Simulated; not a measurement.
# MgTe (Fm-3m): from the cell to its phonons

Wanted: phonon frequencies of MgTe (Fm-3m) and what follows from them.

Program: an electronic-structure code. Level of theory: DFT LDA, scalar-relativistic, plane waves, PAW; PAW set soft_1. Results are calculated unless marked as measured.

### 1. Set-up

The structure is cubic, space group Fm-3m (No. 225). The conventional cell has a = 5.945 Å, b = 5.945 Å, c = 5.945 Å, α = 90.00°, β = 90.00°, γ = 90.00°. Nearest to Mg lie 6 Te at 2.97 Å. Nearest to Te lie 6 Mg at 2.97 Å. Farther neighbours and most contacts between anions are not listed.

### 2. Bringing the structure to rest

Harmonic phonons are second derivatives at a point where the forces vanish, and they are wanted at zero stress, so atoms and cell are relaxed first.

File input.yaml:

```yaml
crystal:
  lattice:
    - [0.0, 2.97239522, 2.97239522]
    - [2.97239522, 0.0, 2.97239522]
    - [2.97239522, 2.97239522, 0.0]
  atoms:
    - { symbol: Mg, position: [0.0, 0.0, 0.0] }
    - { symbol: Te, position: [0.5, 0.5, 0.5] }
kpoints:
  mp_grid: { grid: [10, 10, 10] }
hamiltonian:
  xc: lda
  pseudopotentials: { kind: paw, paw: { folder: soft_1 }, xc_functional: pbe }
scf:
  occupations: { method: gaussian, width: 0.02 }
output:
  forces: true
  stress: true
  eigenvalues: true
  write_density: true
  write_potential: true
  elf: true
  volumetric_format: npy
relax:
  adjacent_minimum: "off"
  f_tol: 0.005
  max_steps: 80
  cell: { stress_tol: 0.05 }
```

Started as:

```sh
$ dft run input.yaml --threads 4 --pin off --max-ram 10240MiB --backend cpu --events-out ev --progress --plain --runs-dir out
```

Numbers of over 12 decimals in the logs are rounded to 6 here.

The program printed:

```text
Engine: dft, aarch64-unknown-linux-gnu
Pseudopotentials: kind: paw
Pseudopotential: Mg, paw, valence charge 10, recommended cutoff 420 eV (normal), soft_1/Mg.paw
Pseudopotential: Te, paw, valence charge 16, recommended cutoff 420 eV (normal), soft_1/Te.paw
Functional definition: SPW92
  exchange = slater_x
  correlation = pw_c
Crystal: 2 atoms, lattice volume = 52.523 Å³
Basis set: ecut = 420 eV, 965 PW (Γ)
Bands: 17, of which v1, the nominal top of the filled ones, is band 13 counted from 1 (12 counted from 0)
Symmetry: 48 space group operations
Space group: Fm-3m (ITA 225), of the structure as read, at distance tolerance 3.7e-5 Å
k-points: 47 of 1000
Non-local potential: Mg, projectors of the file, l = 0: 3, l = 1: 2, l = 2: 1
Non-local potential: Te, projectors of the file, l = 0: 2, l = 1: 2, l = 2: 2, l = 3: 1
PAW form: soft (Blöchl's): semilocal exchange-correlation on the pseudo side does not see the compensation charge
PAW frozen core: Mg, regenerated for the run's functional, and the local potential with it (the file was generated under x = pbe(κ = 0.804, μ = 0.219515), c = pbe(β = 0.066725))
PAW frozen core: Te, regenerated for the run's functional, and the local potential with it (the file was generated under x = pbe(κ = 0.804, μ = 0.219515), c = pbe(β = 0.066725))
PAW one-centre angular grid: Mg, 110 points (default); XC on 64 Gauss nodes
PAW one-centre angular grid: Te, 590 points (default); XC on 64 Gauss nodes
Initial density: superposition of atomic densities (chi_scale 0.1, normalization cell, long waves kept (reshape's long-wave potential 0.00 eV rms))
Initial wavefunctions: pseudopotential atomic-orbital guess
Functional: x = slater, c = lda
SCF iter   1: F=—  HF=-8730.560305 eV  |F-HF|=—  |Δ(HF+E_count)|=         —  Δρ=2.45e-2  dr2=1.73e-1  ethr=3.10e-3  ⟨swp⟩=6.9  Hψ=4665  notcnv=0
preconditioner: auto → none  [insulator: Δε(μ)=0.224 eV  Ē_g=9.473 eV  σ=0.020 eV  W_gap=1.00  n_scr=14 (ndim 8)  ℏωp=14.5 eV  f_vac=0.000  D(μ)=0.00/eV (n_scr^D=0)  ε∞_Penn≈3.3]
SCF iter   2: F=—  HF=-8730.541903 eV  |F-HF|=—  |Δ(HF+E_count)|=   1.84e-2  Δρ=1.01e-2  dr2=3.23e-2  ethr=6.64e-4  ⟨swp⟩=2.4  Hψ=1903  notcnv=0
SCF iter   3: F=—  HF=-8730.552349 eV  |F-HF|=—  |Δ(HF+E_count)|=   1.04e-2  Δρ=2.15e-3  dr2=2.05e-3  ethr=1.24e-4  ⟨swp⟩=2.7  Hψ=1394  notcnv=0
SCF iter   4: F=—  HF=-8730.552356 eV  |F-HF|=—  |Δ(HF+E_count)|=   6.92e-6  Δρ=4.19e-4  dr2=4.75e-5  ethr=7.87e-6  ⟨swp⟩=2.0  Hψ=1414  notcnv=0
SCF iter   5: F=—  HF=-8730.552387 eV  |F-HF|=—  |Δ(HF+E_count)|=   3.08e-5  Δρ=3.94e-5  dr2=4.58e-7  ethr=1.83e-7  ⟨swp⟩=2.0  Hψ=1327  notcnv=0
SCF iter   6: F=-8730.552387 eV  HF=-8730.552387 eV  |F-HF|=3.17e-8  |Δ(HF+E_count)|=   1.19e-7  Δρ=1.07e-5  dr2=3.77e-8  ethr=3.85e-10  ⟨swp⟩=11.7  Hψ=6628  notcnv=0
SCF 1 converged in 6 iterations: F = -8730.552387 eV  dr2 = 3.77e-8
  Residual-converged pass: ⟨swp⟩=1.0  Hψ=988  notcnv=0  max |occ|·‖R‖ = 7.0e-9 eV (tolerance 1.0e-8 eV)  dr2=3.77e-8  dr2_onsite=2.62e-8  max |Δocc| = 1.6e-46
  greatest PAW one-centre occupation: 1.000 electrons in one spin orbital (limit 2), on the Mg atom at site 0 (counted from 0), in its partial waves of l = 0
relax step   1: F+E_penalty+E_count = -8730.55238685 eV  Δ(F+E_penalty+E_count) = +0.000e0 eV  max|allowed force component| = 1.606e-29 eV/Å  Δτ_max = 0.0000 Å  P = -2.388 GPa  Ω = 52.523 Å³  (6 SCF iters, dr2 threshold 1.00e-7 eV, accepted)
Crystal: 2 atoms, lattice volume = 49.148 Å³
Basis set: ecut = 420 eV, 941 PW (Γ)
Initial density: handed on by an earlier stage of this run
Initial wavefunctions: those handed on with the density
iter 1 solved again at ethr=5.61e-6 eV; its pass at ethr=3.10e-3 eV (dr2=1.46e-3 eV) is discarded
SCF iter   1: F=—  HF=-8730.571322 eV  |F-HF|=—  |Δ(HF+E_count)|=         —  Δρ=1.57e-3  dr2=1.55e-3  ethr=5.61e-6  ⟨swp⟩=2.8  Hψ=6513  notcnv=0
preconditioner: auto → none  [insulator: Δε(μ)=0.370 eV  Ē_g=9.830 eV  σ=0.020 eV  W_gap=1.00  n_scr=14 (ndim 8)  ℏωp=15.0 eV  f_vac=0.000  D(μ)=0.00/eV (n_scr^D=0)  ε∞_Penn≈3.3]
SCF iter   2: F=—  HF=-8730.570767 eV  |F-HF|=—  |Δ(HF+E_count)|=   5.55e-4  Δρ=7.99e-4  dr2=2.50e-4  ethr=5.61e-6  ⟨swp⟩=2.0  Hψ=1550  notcnv=0
SCF iter   3: F=—  HF=-8730.570752 eV  |F-HF|=—  |Δ(HF+E_count)|=   1.46e-5  Δρ=1.91e-4  dr2=1.23e-5  ethr=9.60e-7  ⟨swp⟩=2.1  Hψ=964  notcnv=0
SCF iter   4: F=—  HF=-8730.570751 eV  |F-HF|=—  |Δ(HF+E_count)|=   1.16e-6  Δρ=3.62e-5  dr2=4.46e-7  ethr=4.71e-8  ⟨swp⟩=2.0  Hψ=1222  notcnv=0
SCF iter   5: F=-8730.570751 eV  HF=-8730.570751 eV  |F-HF|=5.42e-10  |Δ(HF+E_count)|=   1.88e-8  Δρ=7.83e-6  dr2=1.63e-8  ethr=7.69e-10  ⟨swp⟩=11.5  Hψ=6577  notcnv=0
SCF 2 converged in 5 iterations: F = -8730.570751 eV  dr2 = 1.63e-8
relax step   2: F+E_penalty+E_count = -8730.57075108 eV  Δ(F+E_penalty+E_count) = -1.836e-2 eV  max|allowed force component| = 2.978e-29 eV/Å  Δτ_max = 0.0000 Å  P = +0.898 GPa  Ω = 49.148 Å³  energy of the carried Pulay correction = +6.234e-4 eV  (5 SCF iters, dr2 threshold 2.00e-7 eV, accepted)
Crystal: 2 atoms, lattice volume = 50.026 Å³
iter 1 solved again at ethr=3.60e-7 eV; its pass at ethr=3.10e-3 eV (dr2=9.37e-5 eV) is discarded
SCF iter   1: F=—  HF=-8730.572847 eV  |F-HF|=—  |Δ(HF+E_count)|=         —  Δρ=4.24e-4  dr2=1.17e-4  ethr=3.60e-7  ⟨swp⟩=3.0  Hψ=6527  notcnv=0
preconditioner: auto → none  [insulator: Δε(μ)=0.398 eV  Ē_g=9.752 eV  σ=0.020 eV  W_gap=1.00  n_scr=14 (ndim 8)  ℏωp=14.8 eV  f_vac=0.000  D(μ)=0.00/eV (n_scr^D=0)  ε∞_Penn≈3.3]
SCF iter   2: F=—  HF=-8730.572806 eV  |F-HF|=—  |Δ(HF+E_count)|=   4.10e-5  Δρ=2.16e-4  dr2=1.92e-5  ethr=3.60e-7  ⟨swp⟩=2.0  Hψ=1356  notcnv=0
SCF iter   3: F=—  HF=-8730.572805 eV  |F-HF|=—  |Δ(HF+E_count)|=   1.22e-6  Δρ=5.02e-5  dr2=9.26e-7  ethr=7.38e-8  ⟨swp⟩=2.0  Hψ=920  notcnv=0
SCF iter   4: F=-8730.572805 eV  HF=-8730.572805 eV  |F-HF|=1.02e-8  |Δ(HF+E_count)|=   6.95e-8  Δρ=9.76e-6  dr2=3.28e-8  ethr=7.69e-10  ⟨swp⟩=12.3  Hψ=6921  notcnv=0
SCF 3 converged in 4 iterations: F = -8730.572805 eV  dr2 = 3.28e-8
  Residual-converged pass: ⟨swp⟩=1.0  Hψ=989  notcnv=0  max |occ|·‖R‖ = 7.0e-9 eV (tolerance 1.0e-8 eV)  dr2=3.28e-8  dr2_onsite=5.84e-9  max |Δocc| = 9.6e-52
relax step   3: F+E_penalty+E_count = -8730.57280504 eV  Δ(F+E_penalty+E_count) = -2.054e-3 eV  max|allowed force component| = 9.039e-30 eV/Å  Δτ_max = 0.0000 Å  P = -0.072 GPa  Ω = 50.026 Å³  energy of the carried Pulay correction = +4.572e-4 eV  (4 SCF iters, dr2 threshold 2.00e-7 eV, accepted)
[...]
relax step   4: F+E_penalty+E_count = -8730.57283303 eV  Δ(F+E_penalty+E_count) = -2.799e-5 eV  max|allowed force component| = 5.404e-29 eV/Å  Δτ_max = 0.0000 Å  P = -0.002 GPa  Ω = 49.960 Å³  energy of the carried Pulay correction = +4.698e-4 eV  (3 SCF iters, dr2 threshold 1.31e-8 eV, accepted)
Initial wavefunctions: pseudopotential atomic-orbital guess (no wavefunctions were taken with the density)
iter 1 solved again at ethr=6.20e-7 eV; its pass at ethr=3.10e-3 eV (dr2=1.61e-4 eV) is discarded
SCF iter   1: F=—  HF=-8730.572365 eV  |F-HF|=—  |Δ(HF+E_count)|=         —  Δρ=5.05e-5  dr2=2.51e-7  ethr=6.20e-7  ⟨swp⟩=3.0  Hψ=6924  notcnv=0
eigensolver tolerance schedule: the retry pair's looser diagonalisation over-reported the residual by 641.94 of it (diagonalisation noise at 0.15 of the residual, at the tolerance the schedule requests for it); recorded, not acted on — ethr = c·dr2/N_el stays at c = 1.0e-1
preconditioner: auto → none  [insulator: Δε(μ)=0.391 eV  Ē_g=9.756 eV  σ=0.020 eV  W_gap=1.00  n_scr=14 (ndim 8)  ℏωp=14.9 eV  f_vac=0.000  D(μ)=0.00/eV (n_scr^D=0)  ε∞_Penn≈3.3]
SCF iter   2: F=—  HF=-8730.572366 eV  |F-HF|=—  |Δ(HF+E_count)|=   1.76e-6  Δρ=2.17e-5  dr2=4.53e-8  ethr=9.64e-10  ⟨swp⟩=3.2  Hψ=1646  notcnv=0
SCF iter   3: F=—  HF=-8730.572366 eV  |F-HF|=—  |Δ(HF+E_count)|=   1.95e-8  Δρ=6.08e-6  dr2=6.04e-9  ethr=1.74e-10  ⟨swp⟩=2.0  Hψ=994  notcnv=0
SCF iter   4: F=—  HF=-8730.572366 eV  |F-HF|=—  |Δ(HF+E_count)|=  5.20e-10  Δρ=1.64e-6  dr2=2.82e-10  ethr=2.32e-11  ⟨swp⟩=2.3  Hψ=1189  notcnv=0
SCF iter   5: F=-8730.572366 eV  HF=-8730.572366 eV  |F-HF|=7.28e-12  |Δ(HF+E_count)|=  2.00e-10  Δρ=7.90e-8  dr2=4.30e-12  ethr=1.00e-12  ⟨swp⟩=5.8  Hψ=4594  notcnv=0
SCF 5 converged in 5 iterations: F = -8730.572366 eV  dr2 = 4.30e-12
relax step   5: F+E_penalty+E_count = -8730.57236630 eV  Δ(F+E_penalty+E_count) = +4.667e-4 eV  max|allowed force component| = 3.589e-29 eV/Å  Δτ_max = 0.0000 Å  P = -0.003 GPa  Ω = 49.960 Å³  stress off target by 3.13e-3 GPa  SCF on the basis re-selected at this cell (its energy is not comparable with the rows above)  (5 SCF iters)
basis re-selected at this cell: Δ(F+E_penalty+E_count) = +4.667e-4 eV, ΔP = -0.001 GPa vs the last step (what re-selecting the basis moved, of the pressure what is left beyond the Pulay correction that the steps carried, after the strain that the cell walked since its last selection, with what the two solves' SCF thresholds leave and, on support functions, any second-order correction that the steps lacked; it is no m [...]
SCF converged after 5 iterations
Free energy (F): -8730.572366 eV
Harris-Foulkes:  -8730.572366 eV  (|F-HF|=7.28e-12)
Internal energy: -8730.572366 eV  (E = F + TS)
E sigma→0 (E₀):  -8730.572366 eV
Fermi energy:    8.246731 eV
--- Per-component energies (eV) ---
  E_band       = -590.065031
  E_kinetic    = 245.993055
  E_local      = -3193.418890  (includes V_loc(G=0)·N_el)
  E_nonlocal   = 269.085952
  E_hartree    = 1337.819361
  E_xc         = -148.891384
  E_vxc        = -137.601610  (∫ρ·V_xc dr)
  E_paw        = -4802.510207  (= ΣΔE_a)
  E_vpaw       = -449.762276  (= ΣTr[D̂ρ^β])
  E_aug_tail   = -0.000048  (compensation charges beyond the density's cutoff)
  E_ewald      = -2439.479327
  E_core_change = 0.829122  (= ΣΔE_core)
  E_smearing   = -0.000000  (= −TS)
  E_closure    = -0.000000  (closes the sum)
  Σ components = -8730.572366   (vs F -8730.572366, Δ=0.00e0)
--- Forces (eV/Å), atoms counted from 1 ---
  atom   1  Mg    -0.00000000     0.00000000    -0.00000000
  atom   2  Te     0.00000000    -0.00000000     0.00000000
  max |Σ_I F_I| component: 6.28e-29 eV/Å
--- Stress (GPa, compression-positive) ---
       -0.003125      -0.000000      -0.000000
       -0.000000      -0.003125      -0.000000
       -0.000000      -0.000000      -0.003125
  P = ⅓ Tr σ = -0.0031 GPa (-0.031 kbar)
--- Band table (eV; the first three rows and the last of 47) ---
  k-point 0: bands = [... 9 lower, -3.7243, 8.0514, 8.0514, 8.0514, 10.3828, 14.0664, 14.0664, 14.0664]
  k-point 1: bands = [... 9 lower, -3.6347, 7.1416, 7.9853, 7.9853, 11.0653, 13.8995, 14.2298, 14.2298]
  k-point 2: bands = [... 9 lower, -3.3797, 5.6575, 7.8280, 7.8280, 11.5581, 13.8389, 13.8389, 14.3355]
  k-point 46: bands = [... 9 lower, -2.0717, 4.2894, 4.9649, 5.2035, 10.9239, 13.4296, 13.9406, 15.6626]
--- Relaxed structure (4 steps of the walk, 4 accepted, 1 SCFs on fresh bases) ---
  F+E_penalty+E_count = -8730.57236630 eV   max|allowed force component| = 3.589e-29 eV/Å   (the final SCF, on the basis selected at the relaxed cell)
  cell:  # Å, volume = 49.9595 Å³
    - [0, 2.923229, 2.923229]
    - [2.923229, 0, 2.923229]
    - [2.923229, 2.923229, 0]
  atoms:
    - { symbol: Mg, position: [0, 0, 0] }
    - { symbol: Te, position: [0.500000, 0.500000, 0.500000] }
```

Run time: 3 s. Hardware: 4 threads of Arm Neoverse V2, shared host; peak memory 0.5 GiB.

The steps of the relaxation:

```csv
step,energy less that of the first step (eV),largest force component (eV/Å),pressure (GPa),volume (Å³)
1,0.0000,0.0000,-2.39,52.52
2,-0.0184,0.0000,0.90,49.15
3,-0.0204,0.0000,-0.07,50.03
4,-0.0204,0.0000,0.00,49.96
5*,-0.0200,0.0000,0.00,49.96
```

Relaxation steps marked * repeat the geometry before them on a plane-wave basis chosen anew for their cell, so energy and pressure can jump there.

Forces are held to the 48 operations that the run works with; a distortion that breaks them can't arise in this run.

```csv
"conventional cell, symmetrised",before,after,change
a (Å),5.945,5.846,-1.7 %
b (Å),5.945,5.846,-1.7 %
c (Å),5.945,5.846,-1.7 %
volume (Å³/atom),26.26,24.98,-4.9 %
```

The relaxed structure:

```
Mg Te
1.0
     0.00000    2.92323    2.92323
     2.92323    0.00000    2.92323
     2.92323    2.92323    0.00000
Mg Te
1 1
Direct
  0.00000 0.00000 0.00000
  0.50000 0.50000 0.50000
```

This step gave:

- pressure: -0.003125 GPa
- gap on the k-mesh: 0.3907 eV
- volume per atom: 24.98 Å³
- direct gap on mesh: 2.331 eV

Electrostatic potential energy in the ac plane of the conventional cell at fractional y = 0.000, with atoms of Mg and Te within 0.2 Å of it. With pseudopotentials it is smooth inside the atoms' cores, unlike the true potential.

Ten even steps from '_' (-73 eV) to '@' (16 eV), each cell a mean:
```
__--##%%%%##++%%@@##**%%@@%%++..
++**%%@@@@%%**++**++##@@@@%%##++
%%%%@@@@@@@@%%######%%@@@@@@%%%%
@@@@@@@@@@@@@@%%%%@@@@@@@@@@@@@@
%%%%@@@@@@@@@@%%%%@@@@@@@@@@@@%%
****%%@@@@@@%%####%%%%@@@@%%##**
##++**%%@@%%**--::++%%@@@@##++##
@@##**%%@@%%++____::##%%%%##**@@
@@##**%%@@%%++..__--##%%%%##++%%
**++##@@@@%%##++++**%%@@@@%%**++
####%%@@@@@@%%%%%%%%@@@@@@@@%%##
%%@@@@@@@@@@@@@@@@@@@@@@@@@@@@%%
%%@@@@@@@@@@@@%%%%%%@@@@@@@@@@%%
##%%%%@@@@%%##******%%@@@@@@%%##
::++%%@@@@##++####++**%%@@%%**--
__::##%%%%##**@@@@##**%%@@%%++__
```
Columns run along a (5.8 Å; values clipped at the 3rd and 97th percentile), rows up along c (5.8 Å), edges of the conventional cell, whose origin can differ from the input's. Atoms in or near the plane, at fractional coordinates: Mg at (0.00, 0.00), Mg at (0.50, 0.50), Te at (0.50, 0.00), Te at (0.00, 0.50).

Valence density in the ac plane of the conventional cell at fractional y = 0.000, with atoms of Mg and Te within 0.2 Å of it. It is the smooth field of the valence electrons, not physical close to the nuclei.

Values in e/Å³, 16 rows by 16 columns, each cell a mean:
```
16  4  0  0  0  1  3 10 12  5  1  0  0  0  1 11
 2  0  0  0  0  0  1  3  3  2  1  0  0  0  0  1
 0  0  0  0  0  0  0  1  1  1  0  0  0  0  0  0
 0  0  0  0  0  0  0  0  0  0  0  0  0  0  0  0
 0  0  0  0  0  0  0  0  0  0  0  0  0  0  0  0
 1  1  0  0  0  0  0  0  0  0  0  0  0  0  1  1
 7  3  1  0  0  0  0  4  6  2  0  0  0  1  2  5
16  7  1  0  0  0  2 16 23  6  0  0  0  1  3 12
12  5  1  0  0  0  1 11 16  4  0  0  0  1  3 10
 3  2  1  0  0  0  0  1  2  0  0  0  0  0  1  3
 1  1  0  0  0  0  0  0  0  0  0  0  0  0  0  1
 0  0  0  0  0  0  0  0  0  0  0  0  0  0  0  0
 0  0  0  0  0  0  0  0  0  0  0  0  0  0  0  0
 0  0  0  0  0  0  1  1  1  1  0  0  0  0  0  0
 6  2  0  0  0  1  2  5  7  3  1  0  0  0  0  4
23  6  0  0  0  1  3 12 16  7  1  0  0  0  2 16
```
Columns run along a (5.8 Å), rows up along c (5.8 Å), edges of the conventional cell, whose origin can differ from the input's. Atoms in or near the plane, at fractional coordinates: Mg at (0.00, 0.00), Mg at (0.50, 0.50), Te at (0.50, 0.00), Te at (0.00, 0.50).

ELF in the ac plane of the conventional cell at fractional y = 0.000, with atoms of Mg and Te within 0.2 Å of it. It is the smooth field of the valence electrons, not physical close to the nuclei.

Ten even steps from '0' (0.04) to '9' (0.74), each cell a mean:
```
3305973002698123
2104886335796102
1112588778863111
8742258999731368
9984224554313699
5688410010137876
1369711332049852
0159812313159730
0269812333059730
3579610221048863
7886311111125887
9973136887422589
5431369999842245
1013787656884100
3204985213697113
1315973001598123
```
Columns run along a (5.8 Å), rows up along c (5.8 Å), edges of the conventional cell, whose origin can differ from the input's. Atoms in or near the plane, at fractional coordinates: Mg at (0.00, 0.00), Mg at (0.50, 0.50), Te at (0.50, 0.00), Te at (0.00, 0.50).

In this step the volume went from 26.26 to 24.98 Å³/atom.

### 3. Relaxing to small forces for the phonons

Phonons need a cell at rest on their own settings, so the relaxation is repeated with tight tolerances on forces and stress on the k mesh and occupations of the first response run.

File input.yaml:

```yaml
crystal:
  lattice:
    - [0.0, 2.9232286855, 2.9232286855]
    - [2.9232286855, 0.0, 2.9232286855]
    - [2.9232286855, 2.9232286855, 0.0]
  atoms:
    - { symbol: Mg, position: [0.0, 0.0, 0.0] }
    - { symbol: Te, position: [0.5, 0.5, 0.5] }
kpoints:
  mp_grid: { grid: [12, 12, 12] }
hamiltonian:
  xc: lda
  pseudopotentials: { kind: paw, paw: { folder: soft_1 }, xc_functional: pbe }
scf:
  occupations: { method: fixed }
output:
  forces: true
  stress: true
  eigenvalues: true
relax:
  adjacent_minimum: "off"
  f_tol: 0.001
  max_steps: 60
  cell: { stress_tol: 0.01 }
```

The program printed:

```text
[...]
Crystal: 2 atoms, lattice volume = 49.960 Å³
Basis set: ecut = 420 eV, 941 PW (Γ)
Bands: 17, of which v1, the nominal top of the filled ones, is band 13 counted from 1 (12 counted from 0)
Symmetry: 48 space group operations
[...]
k-points: 72 of 1728
[...]
k-point 71: bands = [... 9 lower, -2.0676, 4.6033, 4.6033, 5.1377, 11.3970, 13.3889, 14.5003, 14.5003]
--- Relaxed structure (1 steps of the walk, 1 accepted, 1 SCFs on fresh bases) ---
[...]
cell:  # Å, volume = 49.9595 Å³
    - [0.0, 2.9232286855, 2.9232286855]
    - [2.9232286855, 0.0, 2.9232286855]
    - [2.9232286855, 2.9232286855, 0.0]
  atoms:
    - { symbol: Mg, position: [0.0, 0.0, 0.0] }
    - { symbol: Te, position: [0.5, 0.5, 0.5] }
[key lines of the parts left out:]
SCF converged after 6 iterations
Free energy (F): -8730.572554 eV
Fermi energy:    8.054302 eV
P = ⅓ Tr σ = -0.0041 GPa (-0.041 kbar)
```

It took 1.6 s on 4 threads; peak memory 0.5 GiB; 5.8 s of CPU time.

Little changed from the start: no atom moved by 0.005 Å and no cell edge by 0.1 %.

This step gave:

| Property | Result |
| --- | --- |
| pressure | -0.004104 GPa |
| gap on the k-mesh | 0.3878 eV |
| direct gap on mesh | 2.332 eV |

The forces vanish by symmetry and the pressure is -0.004 GPa, within the tolerances set. The cell now holds 24.98 Å³/atom.

(Part 1 of 3 ends here.)

[Logs are printed without paths, hosts, clocks, repeated set-up lines and the standing remarks that a program may print on its own settings, such as how far it seeks lower states.]

[Hosts, paths, dates, database ids (printed as entryN), source tags and the programs' standing remarks are cut or masked in the printed files.]
